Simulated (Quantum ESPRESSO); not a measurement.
# Al2O3: band edges, effective masses and transport, part 7 of 8

How do electrons and holes move in Al2O3? Find the band edges, their curvature and the transport coefficients against doping.

Quantum ESPRESSO 7.5; DFT PBEsol, scalar-relativistic, plane waves, GBRV ultrasoft pseudopotentials.

So far. Step 4 (Ground state): At this level the gap is 4.17 eV on the k-mesh of the self-consistent run, which can miss the band edges. Step 6 (Bands along a path): On this path the gap is direct, 4.17 eV, with the valence top at Γ and the conduction bottom at Γ. The relaxed cell has a, b, c = 9.717, 5.536, 4.946 Å (conventional setting).

### Step 9. Curvature at the band edges

Central differences along 13 directions give the curvature at each extremum. Two step lengths are used, which the caption names.

bands.in

```
&control
  verbosity = 'high'
   calculation = 'bands'
   prefix = 'x'
   outdir = './tmp'
   pseudo_dir = './pseudo'
/
&system
  nbnd = 40
   ibrav = 0
   nat = 10
   ntyp = 2
   ecutwfc = 45.0
   ecutrho = 270.0
   occupations = 'fixed'
/
&electrons
  diago_full_acc = .true.
  diago_thr_init = 1.0d-9
   conv_thr = 1.0d-12
   mixing_beta = 0.7
   electron_maxstep = 100
/
ATOMIC_SPECIES
 Al     26.9815  Al.upf
 O      15.9990  O.upf
CELL_PARAMETERS angstrom
     4.858582003   -2.768243137    0.000000000
     4.858582003    2.768243137    0.000000000
     0.000000000    0.000000000    4.945512169
ATOMIC_POSITIONS crystal
 Al     0.992613303   0.671800603   0.931121323
 Al     0.328199397   0.007386697   0.931121323
 Al     0.671800603   0.992613303   0.431121323
 Al     0.007386697   0.328199397   0.431121323
 O      0.780722298   0.219277702   0.492003025
 O      0.898773408   0.658815572   0.586747165
 O      0.341184428   0.101226592   0.586747165
 O      0.658815572   0.898773408   0.086747165
 O      0.101226592   0.341184428   0.086747165
 O      0.219277702   0.780722298   0.992003025
K_POINTS crystal
 159
   0.000000000  0.000000000  0.000000000 1
   0.006186139  0.006186139  0.000000000 1
  -0.003524637  0.003524637  0.000000000 1
   0.000000000  0.000000000  0.006296822 1
   0.001881966  0.006866555  0.000000000 1
   0.006866555  0.001881966  0.000000000 1
   0.004374261  0.004374261  0.004452525 1
   0.004374261  0.004374261 -0.004452525 1
      [... 151 more points cut here ...]
```

The run is started by

```console
> OMP_NUM_THREADS=1 mpirun -n 8 pw.x -nk 8 -in bands.in > bands.out
```

The log of the run:

```text
[banner, memory and clock lines left out]
Program PWSCF v.7.5

     Atomic positions and unit cell read from directory:
     ./tmp/x.save/

     Message from routine setup:
     using ibrav=0 with symmetry is DISCOURAGED, use correct ibrav instead

     G-vector sticks info

     bravais-lattice index     =            0
     lattice parameter (alat)  =      10.5671  a.u.
     unit-cell volume          =     897.7422 (a.u.)^3
     number of atoms/cell      =           10
     number of atomic types    =            2
     number of electrons       =        48.00
     number of Kohn-Sham states=           40
     kinetic-energy cutoff     =      45.0000  Ry
     charge density cutoff     =     270.0000  Ry
     Exchange-correlation= SLA  PW   PSX  PSC
                           (   1   4  10   8   0   0   0)

     celldm(1)=  10.567099  celldm(2)=   0.000000  celldm(3)=   0.000000
     celldm(4)=   0.000000  celldm(5)=   0.000000  celldm(6)=   0.000000

     crystal axes: (cart. coord. in units of alat)
               a(1) = (   0.868866  -0.495048   0.000000 )
               a(2) = (   0.868866   0.495048   0.000000 )
               a(3) = (   0.000000   0.000000   0.884411 )

     reciprocal axes: (cart. coord. in units 2 pi/alat)
               b(1) = (  0.575463 -1.010003  0.000000 )
               b(2) = (  0.575463  1.010003 -0.000000 )
               b(3) = ( -0.000000  0.000000  1.130695 )

     PseudoPot. # 1 for Al read from file:
     ./pseudo/Al.upf
     Pseudo is Ultrasoft + core correction, Zval =  3.0
     Using radial grid of  893 points,  3 beta functions with:
                l(1) =   0
                l(2) =   1
                l(3) =   2
     Q(r) pseudized with  8 coefficients,  rinner =    0.900   0.900   0.900
                                                       0.900   0.900

     PseudoPot. # 2 for O  read from file:
     ./pseudo/O.upf
     Pseudo is Ultrasoft + core correction, Zval =  6.0
     Using radial grid of  737 points,  5 beta functions with:
                l(1) =   0
                l(2) =   0
                l(3) =   1
                l(4) =   1
                l(5) =   2
     Q(r) pseudized with  8 coefficients,  rinner =    0.900   0.900   0.900
                                                       0.900   0.900

     atomic species   valence    mass     pseudopotential
     Al                3.00    26.98150     Al( 1.00)
     O                 6.00    15.99900     O ( 1.00)

      4 Sym. Ops. (no inversion) found ( 2 have fractional translation)

   Cartesian axes

     site n.     atom                  positions (alat units)
         1        Al     tau(   1) = (   1.4461520  -0.1588177   0.8234944  )
         2        Al     tau(   2) = (   0.2915792  -0.1588177   0.8234944  )
         3        Al     tau(   3) = (   1.4461520   0.1588177   0.3812886  )
         4        Al     tau(   4) = (   0.2915792   0.1588177   0.3812886  )
         5        O      tau(   5) = (   0.8688656  -0.2779420   0.4351331  )
         6        O      tau(   6) = (   1.3533355  -0.1187906   0.5189259  )
         7        O      tau(   7) = (   0.3843957  -0.1187906   0.5189259  )
         8        O      tau(   8) = (   1.3533355   0.1187906   0.0767202  )
         9        O      tau(   9) = (   0.3843957   0.1187906   0.0767202  )
        10        O      tau(  10) = (   0.8688656   0.2779420   0.8773388  )

   Crystallographic axes

     site n.     atom                  positions (cryst. coord.)
         1        Al     tau(   1) = (  0.9926133  0.6718006  0.9311213  )
         2        Al     tau(   2) = (  0.3281994  0.0073867  0.9311213  )
         3        Al     tau(   3) = (  0.6718006  0.9926133  0.4311213  )
         4        Al     tau(   4) = (  0.0073867  0.3281994  0.4311213  )
         5        O      tau(   5) = (  0.7807223  0.2192777  0.4920030  )
         6        O      tau(   6) = (  0.8987734  0.6588156  0.5867472  )
         7        O      tau(   7) = (  0.3411844  0.1012266  0.5867472  )
         8        O      tau(   8) = (  0.6588156  0.8987734  0.0867472  )
         9        O      tau(   9) = (  0.1012266  0.3411844  0.0867472  )
        10        O      tau(  10) = (  0.2192777  0.7807223  0.9920030  )

     number of k points=   159
                       cart. coord. in units 2pi/alat
        k(    1) = (   0.0000000   0.0000000   0.0000000), wk =   0.0125786
        k(    2) = (   0.0071198   0.0000000   0.0000000), wk =   0.0125786
        k(    3) = (  -0.0000000   0.0071198   0.0000000), wk =   0.0125786
        k(    4) = (   0.0000000   0.0000000   0.0071198), wk =   0.0125786
        k(    5) = (   0.0050344   0.0050345   0.0000000), wk =   0.0125786
        k(    6) = (   0.0050344  -0.0050345   0.0000000), wk =   0.0125786
        [...]

                       cryst. coord.
        k(    1) = (   0.0000000   0.0000000   0.0000000), wk =   0.0125786
        k(    2) = (   0.0061861   0.0061861   0.0000000), wk =   0.0125786
        k(    3) = (  -0.0035246   0.0035246   0.0000000), wk =   0.0125786
        k(    4) = (   0.0000000   0.0000000   0.0062968), wk =   0.0125786
        k(    5) = (   0.0018820   0.0068666   0.0000000), wk =   0.0125786
        k(    6) = (   0.0068666   0.0018820   0.0000000), wk =   0.0125786
        [...]

     Dense  grid:    67287 G-vectors     FFT dimensions: (  60,  60,  50)

     Smooth grid:    36587 G-vectors     FFT dimensions: (  45,  45,  40)

     Dynamical RAM for                 wfc:       2.79 MB

     Dynamical RAM for     wfc (w. buffer):       2.79 MB

     Dynamical RAM for           str. fact:       2.05 MB

     Dynamical RAM for           local pot:       0.00 MB

     Dynamical RAM for          nlocal pot:       7.96 MB

     Dynamical RAM for                qrad:       1.88 MB

     Dynamical RAM for          rho,v,vnew:       7.20 MB

     Dynamical RAM for           G-vectors:       4.13 MB

     Dynamical RAM for          h,s,v(r/c):       0.29 MB

     Dynamical RAM for          <psi|beta>:       0.07 MB

     Dynamical RAM for                 psi:       5.59 MB

     Dynamical RAM for                hpsi:       5.59 MB

     Dynamical RAM for                spsi:       5.59 MB

     Dynamical RAM for      wfcinit/wfcrot:       5.62 MB

     Dynamical RAM for           addusdens:      15.27 MB

     Check: negative core charge=   -0.000001

     The potential is recalculated from file :
     ./tmp/x.save/charge-density

     Starting wfcs are   40 randomized atomic wfcs

     Band Structure Calculation
     Davidson diagonalization with overlap

     Computing kpt #:     1  of    20 on this pool

     Computing kpt #:     2  of    20 on this pool

     Computing kpt #:     3  of    20 on this pool

     Computing kpt #:     4  of    20 on this pool

     Computing kpt #:     5  of    20 on this pool

     Computing kpt #:     6  of    20 on this pool

     Computing kpt #:     7  of    20 on this pool

     Computing kpt #:     8  of    20 on this pool

     Computing kpt #:     9  of    20 on this pool

     Computing kpt #:    10  of    20 on this pool

     Computing kpt #:    11  of    20 on this pool

     Computing kpt #:    12  of    20 on this pool

     Computing kpt #:    13  of    20 on this pool

     Computing kpt #:    14  of    20 on this pool

     Computing kpt #:    15  of    20 on this pool

     Computing kpt #:    16  of    20 on this pool

     Computing kpt #:    17  of    20 on this pool

     Computing kpt #:    18  of    20 on this pool

     Computing kpt #:    19  of    20 on this pool

     Computing kpt #:    20  of    20 on this pool

     ethr =  1.00E-09,  avg # of iterations = 29.1

     End of band structure calculation

          k = 0.0000 0.0000 0.0000 (  4531 PWs)   bands (ev):

   -16.0135 -14.8565 -14.8266 -14.7113 -13.2049 -13.1738  -3.6569  -3.4123
    -3.3918  -2.0732  -1.7235  -1.5717  -0.6405  -0.5946  -0.4644  -0.0132
     0.7928   0.8312   0.9754   1.0778   1.5988   1.9940   2.4038   2.4601
     6.6253  10.9070  11.0444  11.4023  11.5887  11.7543  12.2762  12.3663
    12.6220  12.7662  13.3192  13.5435  14.1335  14.8090  15.6429  15.8697

          k = 0.0071 0.0000 0.0000 (  4527 PWs)   bands (ev):

   -16.0135 -14.8565 -14.8266 -14.7113 -13.2049 -13.1738  -3.6570  -3.4121
    -3.3915  -2.0732  -1.7236  -1.5716  -0.6405  -0.5947  -0.4643  -0.0132
     0.7925   0.8307   0.9756   1.0779   1.5990   1.9940   2.4036   2.4601
     6.6258  10.9054  11.0459  11.4022  11.5889  11.7532  12.2761  12.3665
    12.6219  12.7669  13.3194  13.5442  14.1335  14.8089  15.6420  15.8700

          k =-0.0000 0.0071 0.0000 (  4527 PWs)   bands (ev):

   -16.0134 -14.8569 -14.8265 -14.7110 -13.2049 -13.1738  -3.6568  -3.4136
    -3.3900  -2.0735  -1.7235  -1.5718  -0.6402  -0.5948  -0.4643  -0.0134
     0.7928   0.8312   0.9751   1.0777   1.5989   1.9940   2.4036   2.4601
     6.6259  10.9070  11.0446  11.4018  11.5884  11.7547  12.2761  12.3664
    12.6221  12.7666  13.3196  13.5434  14.1337  14.8089  15.6431  15.8693

          k = 0.0000 0.0000 0.0071 (  4527 PWs)   bands (ev):

   -16.0134 -14.8565 -14.8267 -14.7113 -13.2048 -13.1738  -3.6566  -3.4125
    -3.3921  -2.0731  -1.7231  -1.5716  -0.6403  -0.5947  -0.4646  -0.0135
     0.7929   0.8312   0.9753   1.0776   1.5990   1.9940   2.4037   2.4601
     6.6259  10.9072  11.0442  11.4017  11.5881  11.7546  12.2760  12.3653
    12.6226  12.7658  13.3193  13.5442  14.1343  14.8095  15.6423  15.8697

     [... levels at further points cut ...]
          k = 0.0411-0.2090 0.1334 (  4559 PWs)   bands (ev):

   -15.8997 -15.0475 -14.8380 -14.6490 -13.2115 -13.1784  -3.4971  -3.4419
    -3.1424  -2.1447  -1.6827  -1.5166  -0.8257  -0.4672  -0.3680  -0.2420
     0.6623   0.7608   0.8249   0.9307   1.6802   2.0060   2.2935   2.4462
     7.2514  10.7043  10.9865  11.2541  11.4227  11.9031  12.1125  12.2435
    12.8942  12.9244  13.6515  13.7494  14.4083  14.8493  15.5862  15.7619

     XML data file, pseudopotentials, collected wavefunctions
```

Run time: 40 s. Hardware: 8 MPI ranks of Arm Neoverse V1, shared host; peak memory 0.09 GiB; 5.3 min of CPU time.

This step gave:

| Quantity | Value |
| --- | --- |
| gap | 4.165 eV |
| least direct gap at the extrema | 4.165 eV |

Principal masses from central differences at 0.008 and 0.03 1/Å; none where several bands meet, where no mass tensor could be fitted or where the gap at the point is too small for a parabola; 0.04 and 0.08 1/Å away from Γ, extrapolated to zero step, since the plane-wave count jumps with k. Band extrema:

```csv
band,point,k1,k2,k3,valleys in the zone,degeneracy,E - E_VBM (eV),direct gap there (eV),m1 (m_e),m2 (m_e),m3 (m_e),DOS mass of one valley (m_e),conductivity mass (m_e),non-parabolicity (1/eV)
conduction,Γ,0,0,0,1,1,4.165,4.165,0.411,0.438,0.482,0.442,0.441,-
valence,Γ,0,0,0,1,1,0,4.165,4.97,5.72,11.8,6.94,6.51,-
valence,"(0.08,-0.08,0.15)",0.0831,-0.0831,0.1543,4,1,-0.0049,4.765,2.55,2.6,35.4,6.17,3.72,-
```

Cartesian directions of the cell. Directional masses, by row:

```csv
band,point,branch from the edge,offset from the edge (eV),m along 100 (m_e),m along 010 (m_e),m along 001 (m_e),m along 110 (m_e),m along 101 (m_e),m along 011 (m_e),m along 111 (m_e)
conduction,Γ,1,0,0.481,0.438,0.41,0.459,0.443,0.424,0.441
valence,Γ,1,0,5.02,11.6,5.62,6.88,5.31,7.88,6.52
valence,Γ,2,0.0563,1.63,1.92,8.62,1.77,2.74,3.1,2.39
valence,"(0.08,-0.08,0.15)",1,0,2.55,3.88,6.44,3.08,3.65,2.65,2.61
```

The refined gap is 4.165 eV, within a few meV of the value on the ground-state mesh.

(Part 7 of 8 ends here.)

[Launcher and loader lines and one remark on files are left out of these logs.]

[Logs are printed without paths, hosts, clocks, repeated set-up lines and the standing remarks that a program may print on its own settings, such as how far it seeks lower states.]

[Hosts, paths, dates, database ids (printed as entryN), source tags and the programs' standing remarks are cut or masked in the printed files.]
